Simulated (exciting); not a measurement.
# Core excitons at the Cl K edge of RbCl, part 2 of 2

Wanted: the near-edge spectrum and the bound core excitons at the Cl K edge of RbCl.

exciting sodium; X-ray absorption, core-level Bethe-Salpeter equation, exchange and statically screened direct term, Tamm-Dancoff, all-electron LAPW+lo LDA.

So far. Step 3 (A richer basis for the empty states): Against the first ground state the total energy moves by -3 meV an atom and the gap by -0.04 eV.

### Step 4. Screening, kernels and BSE for Cl atom 2

The absorber has 8 Rb at 3.24 Å (cubic, site symmetry m-3m).

File input.xml:

```
<input>
  <title>RbCl</title>
  <structure speciespath="." autormt="false" epslat="1.0e-5">
    <crystal>
      <basevect>7.0675757048 0.0000000000 0.0000000000</basevect>
      <basevect>0.0000000000 7.0675757048 0.0000000000</basevect>
      <basevect>0.0000000000 0.0000000000 7.0675757048</basevect>
    </crystal>
    <species speciesfile="Rb.xml" rmt="2.464">
      <atom coord="0.0000000000 0.0000000000 0.0000000000"/>
    </species>
    <species speciesfile="Cl.xml" rmt="2.300">
      <atom coord="0.5000000000 0.5000000000 0.5000000000"/>
    </species>
  </structure>
  <groundstate do="skip" xctype="LDA_PW" ngridk="4 4 4" rgkmax="7" gmaxvr="14" nempty="8" swidth="0.001" maxscl="100" epsengy="1e-5"/>
  <xs xstype="BSE" ngridk="4 4 4" ngridq="4 4 4" vkloff="0.097 0.273 0.493" rgkmax="7" nempty="29" gqmax="3" lmaxapwwf="5" lmaxemat="2" broad="0.01654" tevout="true">
    <energywindow intv="100.162 101.779" points="439"/>
    <screening screentype="full" nempty="48"/>
    <BSE xas="true" xasspecies="2" xasatom="1" xasedge="K" bsetype="singlet" nstlxas="1 25"/>
    <qpointset>
      <qpoint>0 0 0</qpoint>
    </qpointset>
    <plan>
      <doonly task="xsgeneigvec"/>
      <doonly task="writepmatxs"/>
      <doonly task="scrgeneigvec"/>
      <doonly task="scrwritepmat"/>
      <doonly task="screen"/>
      <doonly task="scrcoulint"/>
      <doonly task="exccoulint"/>
    </plan>
  </xs>
</input>
```

File input.xml for the last start (plan only):

```
  <plan>
    <doonly task="bse"/>
  </plan>
```

Run with:

```
OMP_NUM_THREADS=1 mpirun -n 2 exciting
OMP_NUM_THREADS=2 exciting
```

Numbers of over 12 decimals in the logs are rounded to 6 here.

The program printed:

```text
| EXCITING SODIUM started for task xsgeneigvec ( 301)                          =
One-shot GS runs for BSE calculations
One-shot GS runs for k+qmt/2 grids
Info(xsgeneigvec): Generating eigenvectors for Q-point      1
Info(xsgeneigvec): Generation of eigenvectors finished
| EXCITING SODIUM started for task writepmatxs ( 320)                          =
Info(writepmatxs): Momentum matrix elements finished
| EXCITING SODIUM started for task scrgeneigvec ( 401)                         =
One-shot GS runs for BSE calculations
One-shot GS runs for k+qmt/2 grids
Info(xsgeneigvec): Generating eigenvectors for Q-point      1
Using screening GS parameters.
Info(xsgeneigvec): Generation of eigenvectors finished
| EXCITING SODIUM started for task scrwritepmat ( 420)                         =
Info(writepmatxs): Momentum matrix elements finished
Info(scrwritepmat): Momentum matrix elements for screening finished
| EXCITING SODIUM started for task screen ( 430)                               =
Info(screenlauncher): Calculating screening for unshifted q-grid.
Info(screenlauncher): Number of q points:      10
Info(screenlauncher): lowest (partially)  unoccupied state:      9
Info(screenlauncher): highest (partially) occupied state  :      8
Info(screenlauncher): number of occupied states considered:    8
Info(screenlauncher): number of unoccupied states considered:   49
Info(screenlauncher): Starting loop over q-points
Info(screenlauncher): Screening for unshifted q-grid finished
Info(screenlauncher): Screening finished
| EXCITING SODIUM started for task scrcoulint ( 440)                           =
Info(scrcoulintlauncher): Setting up screened Coulomb interaction matrix W.
Info(scrcoulintlauncher): Using momentum transfer vectors from list :   1 to  1
Info(scrcoulintlauncher): Calculating screened Coulomb interaction matrix W
Info(scrcoulintlauncher): Momentum transfer list index: iqmt=  1
Info(scrcoulintlauncher): Momentum transfer: vqmtl=   0.000   0.000   0.000
Info(scrcoulintlauncher): Calculating RR block of W
Info(scrcoulint): Inspecting occupations...
Info(setranges_modxs): Number of non-reduced k-points:       64
Info(setranges_modxs): Number of states considered:       38
Info(setranges_modxs): Number of (partially) occupied states:       10
Info(setranges_modxs): Highest (partially) occupied states:        8
Info(setranges_modxs): Number of (partially) unoccupied states:       30
Info(setranges_modxs): Lowest (partially) unoccupied states:        9
Info(scrcoulint): Selecting transitions...
Info(select_transitions): Inspecting transitions in the  band interval:
  lowest occupied state:   1
  highest occupied state:   2
  lowest unoccupied state:   9
  highest unoccupied state:  33
  Opening gap with a scissor of:      0.000/H      0.000/eV
Info(select_transitions): Number of participating transitions:    3200
Info(scrcoulint): Size of file SCCLI will be about     0.077486 GB
Info(scrcoulint): Using q-grid
Info(scrcoulint): Number of reduced q-points:     10
Info(scrcoulint): Number of non-reduced q-points:     64
Info(scrcoulint): Calculating W(G1,G2,qr) fourier coefficients
Info(scrcoulint): Calculating W matrix elements
Info(scrcoulintlauncher): Screened coulomb interaction finished for iqmt=   1
| EXCITING SODIUM started for task exccoulint ( 441)                           =
Info(exccoulintlauncher): Setting up exchange interaction matrix V.
Info(exccoulintlauncher): Using momentum transfer vectors from list :   1 to  1
Info(exccoulintlauncher):Calculating exchange interaction matrix V
Info(exccoulintlauncher): Momentum transfer list index: iqmt=  1
Info(exccoulintlauncher): Momentum transfer: vqmtl=   0.000   0.000   0.000
Info(exccoulintlauncher): Calculating RR block of V
Info(exccoulint): Inspecting occupations...
Info(setranges_modxs): Number of non-reduced k-points:       64
Info(setranges_modxs): Number of states considered:       38
Info(setranges_modxs): Number of (partially) occupied states:       10
Info(setranges_modxs): Highest (partially) occupied states:        8
Info(setranges_modxs): Number of (partially) unoccupied states:       30
Info(setranges_modxs): Lowest (partially) unoccupied states:        9
Info(exccoulint): Selecting transitions...
Info(select_transitions): Inspecting transitions in the  band interval:
  lowest occupied state:   1
  highest occupied state:   2
  lowest unoccupied state:   9
  highest unoccupied state:  33
  Opening gap with a scissor of:      0.000/H      0.000/eV
Info(select_transitions): Number of participating transitions:    3200
Info(exccoulint): Size of file EXCLI will be about     0.077486 GB
Info(exccoulint): Generating plane wave matrix elements for momentum transfer iqmt=   1
  Timing (in seconds)	   :     524.764
Info(exccoulint): Generating V matrix elements
Info(exccoulint): Zeroing Coulomb potential at G+qmt index:  1
Info(exccoulintlauncher): Exchange interaction finished for iqmt=   1
| EXCITING SODIUM started for task bse ( 445)                                  =
Info(bselauncher): Init time:    0.660497
Info(bselauncher): Setting up and diagonalizing BSE Hamiltonian.
Info(bselauncher): Using momentum transfer vectors from list :   1 to  1
Info(bselauncher): Distributing qmt-points over   1 processes.
Info(bselauncher): BSE type: singlet
Info(bselauncher): Momentum transfer list index: iqmt=  1
Info(bselauncher): Momentum transfer: vqmtl=   0.000   0.000   0.000
Info(bse): Inspecting occupations...
Info(setranges_modxs): Number of non-reduced k-points:       64
Info(setranges_modxs): Number of states considered:       38
Info(setranges_modxs): Number of (partially) occupied states:       10
Info(setranges_modxs): Highest (partially) occupied states:        8
Info(setranges_modxs): Number of (partially) unoccupied states:       30
Info(setranges_modxs): Lowest (partially) unoccupied states:        9
Info(select_transitions): Inspecting transitions in the  band interval:
  lowest occupied state:   1
  highest occupied state:   2
  lowest unoccupied state:   9
  highest unoccupied state:  33
  Opening gap with a scissor of:      0.000/H      0.000/eV
Info(select_transitions): Number of participating transitions:    3200
Info(bse): Selecting transitions...
Info(bse):bsegap (eV):  2738.115317
Info(bse): Assembling BSE matrix
  RR/RA blocks of global BSE-Hamiltonian:
  Size of the Hamiltonian:    3200
  Number of k-points:      64
  Distributing matrix to   1 processes
  Local matrix shape   3200 x  3200
Info(bse): max local RAM needed for BSE matrices ~     0.152588 GB
Info(setup_bse_block): Setting up RR part of hamiltonian
Info(setup_bse_block): Singlet spin state
Info(bse): Diagonalizing RR Hamiltonian (TDA)
Info(bse): Invoking Lapack routine ZHEEVR
      3200 eigen solutions found in the interval:
         i1=       1 i2=    3200
Info(bse): Writing excition energies and oscillator strengths to text file.
Info(makespectrum_dist): Making spectrum using formula for coupling with time reversed AR basis.
Info(makespectrum_dist): Using formalism for vanishing momentum transfer.
Info(writederived): Writing quantities derived from the macroscopic dielectric function.
Info(bselauncher): Spectrum finished for iqmt=  1
Info(bselauncher): All done for BSE type singlet
```

Wall time 14 min (2 MPI ranks of Arm Neoverse V2, shared host).

Wall time by task: xsgeneigvec 3.2 s, writepmatxs 6 s, scrgeneigvec 2.1 s, scrwritepmat 1.7 s, screen 50 s, scrcoulint 3.2 min, exccoulint 8.8 min, bse 31 s.

The Cl K spectrum of Cl atom 2 (energy from the Kohn–Sham onset, core level to the lowest empty state found on the meshes used, 2737.54 eV; the ground-state mesh sets it, and the shifted mesh has its lowest transition 0.58 eV above it; Im ε scaled to the maximum of the singlet run; cut below the end of the band set):

| E (eV) | Im ε |
| --- | --- |
| -4.0 | 0.02 |
| -3.5 | 0.03 |
| -3.0 | 0.03 |
| -2.5 | 0.05 |
| -2.0 | 0.06 |
| -1.5 | 0.10 |
| -1.0 | 0.18 |
| -0.5 | 0.40 |
| 0.0 | 0.88 |
| 0.5 | 0.91 |
| 1.0 | 0.71 |
| 1.5 | 0.65 |
| 2.0 | 0.63 |
| 2.5 | 0.61 |
| 3.0 | 0.54 |
| 3.5 | 0.40 |
| 4.0 | 0.30 |
| 4.5 | 0.22 |
| 5.0 | 0.16 |
| 5.5 | 0.14 |
| 6.0 | 0.12 |
| 6.5 | 0.10 |
| 7.0 | 0.11 |
| 7.5 | 0.15 |
| 8.0 | 0.22 |
| 8.5 | 0.21 |
| 9.0 | 0.14 |
| 9.5 | 0.13 |
| 10.0 | 0.15 |
| 10.5 | 0.16 |
| 11.0 | 0.18 |
| 11.5 | 0.19 |
| 12.0 | 0.21 |
| 12.5 | 0.20 |
| 13.0 | 0.23 |
| 13.5 | 0.23 |
| 14.0 | 0.23 |
| 14.5 | 0.19 |
| 15.0 | 0.17 |
| 15.5 | 0.19 |
| 16.0 | 0.23 |
| 16.5 | 0.25 |
| 17.0 | 0.23 |
| 17.5 | 0.20 |
| 18.0 | 0.16 |
| 18.5 | 0.15 |
| 19.0 | 0.16 |
| 19.5 | 0.13 |
| 20.0 | 0.11 |
| 20.5 | 0.10 |

Maxima (height): 0.2 eV (1.00), 8.2 eV (0.23), 13.3 eV (0.24) and 16.5 eV (0.25).

The Hamiltonian has 3200 rows. The lowest groups of eigenvalues and the brightest ones, on the scale above (the program counts from the shifted mesh's onset, 0.58 eV higher). Core spinors bring spin-forbidden partners, so dark means forbidden by spin or by symmetry, and the shifted mesh splits states that symmetry would keep together:

| energy (eV) | states within 10 meV | relative strength |
| --- | --- | --- |
| -1.047 | 2 | 0.0031 |
| -0.501 | 2 | 0.015 |
| -0.355 | 2 | 0.021 |
| -0.228 | 2 | 0.45 |
| -0.209 | 2 | 0.071 |
| -0.167 | 2 | 0.0034 |
| -0.057 | 4 | 0.54 |
| 0.104 | 2 | 0.64 |
| 0.168 | 2 | 1.00 |
| 0.214 | 2 | 0.38 |
| 0.311 | 4 | 0.70 |
| 2.301 | 4 | 0.32 |

### Step 5. Independent particles

Changes to input.xml since step 4:

```diff
@@ -19,3 +19,3 @@
     <screening screentype="full" nempty="48"/>
-    <BSE xas="true" xasspecies="2" xasatom="1" xasedge="K" bsetype="singlet" nstlxas="1 25"/>
+    <BSE xas="true" xasspecies="2" xasatom="1" xasedge="K" bsetype="IP" nstlxas="1 25"/>
     <qpointset>
@@ -24,9 +24,3 @@
     <plan>
-      <doonly task="xsgeneigvec"/>
-      <doonly task="writepmatxs"/>
-      <doonly task="scrgeneigvec"/>
-      <doonly task="scrwritepmat"/>
-      <doonly task="screen"/>
-      <doonly task="scrcoulint"/>
-      <doonly task="exccoulint"/>
+      <doonly task="bse"/>
     </plan>
```

Run with:

```
OMP_NUM_THREADS=2 exciting
```

The program printed:

```text
| EXCITING SODIUM started for task bse ( 445)                                  =
Info(bselauncher): Init time:    0.669554
Info(bselauncher): Setting up and diagonalizing BSE Hamiltonian.
Info(bselauncher): Using momentum transfer vectors from list :   1 to  1
Info(bselauncher): Distributing qmt-points over   1 processes.
Info(bselauncher): BSE type: IP
Info(bselauncher): Momentum transfer list index: iqmt=  1
Info(bselauncher): Momentum transfer: vqmtl=   0.000   0.000   0.000
Info(bse): Inspecting occupations...
Info(setranges_modxs): Number of non-reduced k-points:       64
[...]
highest unoccupied state:  33
  Opening gap with a scissor of:      0.000/H      0.000/eV
Info(select_transitions): Number of participating transitions:    3200
Info(bse): Selecting transitions...
Info(bse):bsegap (eV):  2738.115317
Info(bse): IP requested, nothing much to do
Info(bse): Writing excition energies and oscillator strengths to text file.
Info(makespectrum_dist): Making spectrum using formula for coupling with time reversed AR basis.
Info(makespectrum_dist): Using formalism for vanishing momentum transfer.
Info(writederived): Writing quantities derived from the macroscopic dielectric function.
Info(bselauncher): Spectrum finished for iqmt=  1
Info(bselauncher): All done for BSE type IP
```

It took 1.5 s on 2 threads.

Maxima (height): 5.1 eV (0.66), 9.7 eV (0.26), 15.1 eV (0.27), 18.3 eV (0.34) and 20.1 eV (0.31); 2 lower ones aren't listed. The spectrum differs from the singlet run by 84 % r.m.s. Moving the earlier curve by +3.9 eV leaves 43 %. The highest maximum lies at 5.1 eV (0.66), against 0.2 eV (1.00).

### Step 6. Exchange alone

Changes to input.xml since step 5:

```diff
@@ -19,3 +19,3 @@
     <screening screentype="full" nempty="48"/>
-    <BSE xas="true" xasspecies="2" xasatom="1" xasedge="K" bsetype="IP" nstlxas="1 25"/>
+    <BSE xas="true" xasspecies="2" xasatom="1" xasedge="K" bsetype="RPA" nstlxas="1 25"/>
     <qpointset>
```

Run with:

```
OMP_NUM_THREADS=2 exciting
```

The program printed:

```text
| EXCITING SODIUM started for task bse ( 445)                                  =
Info(bselauncher): Init time:    0.668664
Info(bselauncher): Setting up and diagonalizing BSE Hamiltonian.
Info(bselauncher): Using momentum transfer vectors from list :   1 to  1
Info(bselauncher): Distributing qmt-points over   1 processes.
Info(bselauncher): BSE type: RPA
Info(bselauncher): Momentum transfer list index: iqmt=  1
Info(bselauncher): Momentum transfer: vqmtl=   0.000   0.000   0.000
Info(bse): Inspecting occupations...
Info(setranges_modxs): Number of non-reduced k-points:       64
[...]
Info(setup_bse_block): Setting up RR part of hamiltonian
Info(setup_bse_block): Using RPA approximation
Info(bse): Diagonalizing RR Hamiltonian (TDA)
Info(bse): Invoking Lapack routine ZHEEVR
      3200 eigen solutions found in the interval:
         i1=       1 i2=    3200
Info(bse): Writing excition energies and oscillator strengths to text file.
Info(makespectrum_dist): Making spectrum using formula for coupling with time reversed AR basis.
Info(makespectrum_dist): Using formalism for vanishing momentum transfer.
Info(writederived): Writing quantities derived from the macroscopic dielectric function.
Info(bselauncher): Spectrum finished for iqmt=  1
Info(bselauncher): All done for BSE type RPA
```

It took 33 s on 2 threads.

Maxima (height): 5.1 eV (0.66), 9.7 eV (0.26), 15.1 eV (0.27), 18.4 eV (0.34) and 20.1 eV (0.31); 2 lower ones aren't listed. The spectrum is that of the independent-particle run within 1 %.

### Step 7. The levels of theory side by side

| level | curve passes 0.15 (eV) | highest maximum (eV) | its height |
| --- | --- | --- | --- |
| IP | 1.5 | 5.1 | 0.66 |
| RPA | 1.5 | 5.1 | 0.66 |
| singlet | -1.1 | 0.2 | 1.00 |

| E (eV) | IP | RPA | singlet |
| --- | --- | --- | --- |
| -4.0 | 0.01 | 0.01 | 0.02 |
| -3.0 | 0.01 | 0.01 | 0.03 |
| -2.0 | 0.01 | 0.01 | 0.06 |
| -1.0 | 0.02 | 0.02 | 0.18 |
| 0.0 | 0.03 | 0.03 | 0.88 |
| 1.0 | 0.09 | 0.09 | 0.71 |
| 2.0 | 0.23 | 0.23 | 0.63 |
| 3.0 | 0.29 | 0.29 | 0.54 |
| 4.0 | 0.38 | 0.38 | 0.30 |
| 5.0 | 0.64 | 0.64 | 0.16 |
| 6.0 | 0.49 | 0.49 | 0.12 |
| 7.0 | 0.26 | 0.26 | 0.11 |
| 8.0 | 0.14 | 0.14 | 0.22 |
| 9.0 | 0.18 | 0.18 | 0.14 |
| 10.0 | 0.23 | 0.23 | 0.15 |
| 11.0 | 0.18 | 0.18 | 0.18 |
| 12.0 | 0.18 | 0.18 | 0.21 |
| 13.0 | 0.20 | 0.20 | 0.23 |
| 14.0 | 0.21 | 0.21 | 0.23 |
| 15.0 | 0.27 | 0.27 | 0.17 |
| 16.0 | 0.21 | 0.21 | 0.23 |
| 17.0 | 0.25 | 0.25 | 0.23 |
| 18.0 | 0.33 | 0.33 | 0.16 |
| 19.0 | 0.30 | 0.30 | 0.16 |
| 20.0 | 0.31 | 0.31 | 0.11 |

### Step 8. Results

```
absorber and edge   : Cl K, atom 2
surroundings        : 8 Rb at 3.24 Å (cubic, site symmetry m-3m)
first bright state  : -0.23 eV from the Kohn–Sham onset, on this mesh
highest maximum     : 0.2 eV
cost of the BSE run : 14 min on 2 MPI ranks of Arm Neoverse V2, shared host; the last task ran on as many threads
```

What this shows: Is a core exciton bound? Undecided on this mesh: the first bright state (over 5 % of the brightest) lies at -0.23 eV from the Kohn–Sham onset and at -0.81 eV from the lowest bare transition of its own mesh; weaker or dark states reach down to -1.05 eV. Exchange alone changes the independent-particle spectrum by 0.1 % r.m.s. With 64 k points the binding energies are rough, and fine structure above the first lines is partly noise of the mesh. Exchange and the short-range direct term aren't converged in the kernel cutoff. The zero comes from the unshifted 4×4×4 ground-state mesh; it is exact only where the band minimum lies on that mesh. The Kohn–Sham onset, 2738 eV, is no photon energy: the scale needs a rigid shift. No quasiparticle correction widens the gap or stretches the bands. Vibrations and energy-dependent lifetimes are left out. The structure is a published determination, not relaxed.

[Banner, clock and machine lines of the logs are left out without a mark of their own.]

[Logs are printed without paths, hosts, clocks, repeated set-up lines and the standing remarks that a program may print on its own settings, such as how far it seeks lower states.]

[Hosts, paths, dates, database ids (printed as entryN), source tags and the programs' standing remarks are cut or masked in the printed files.]
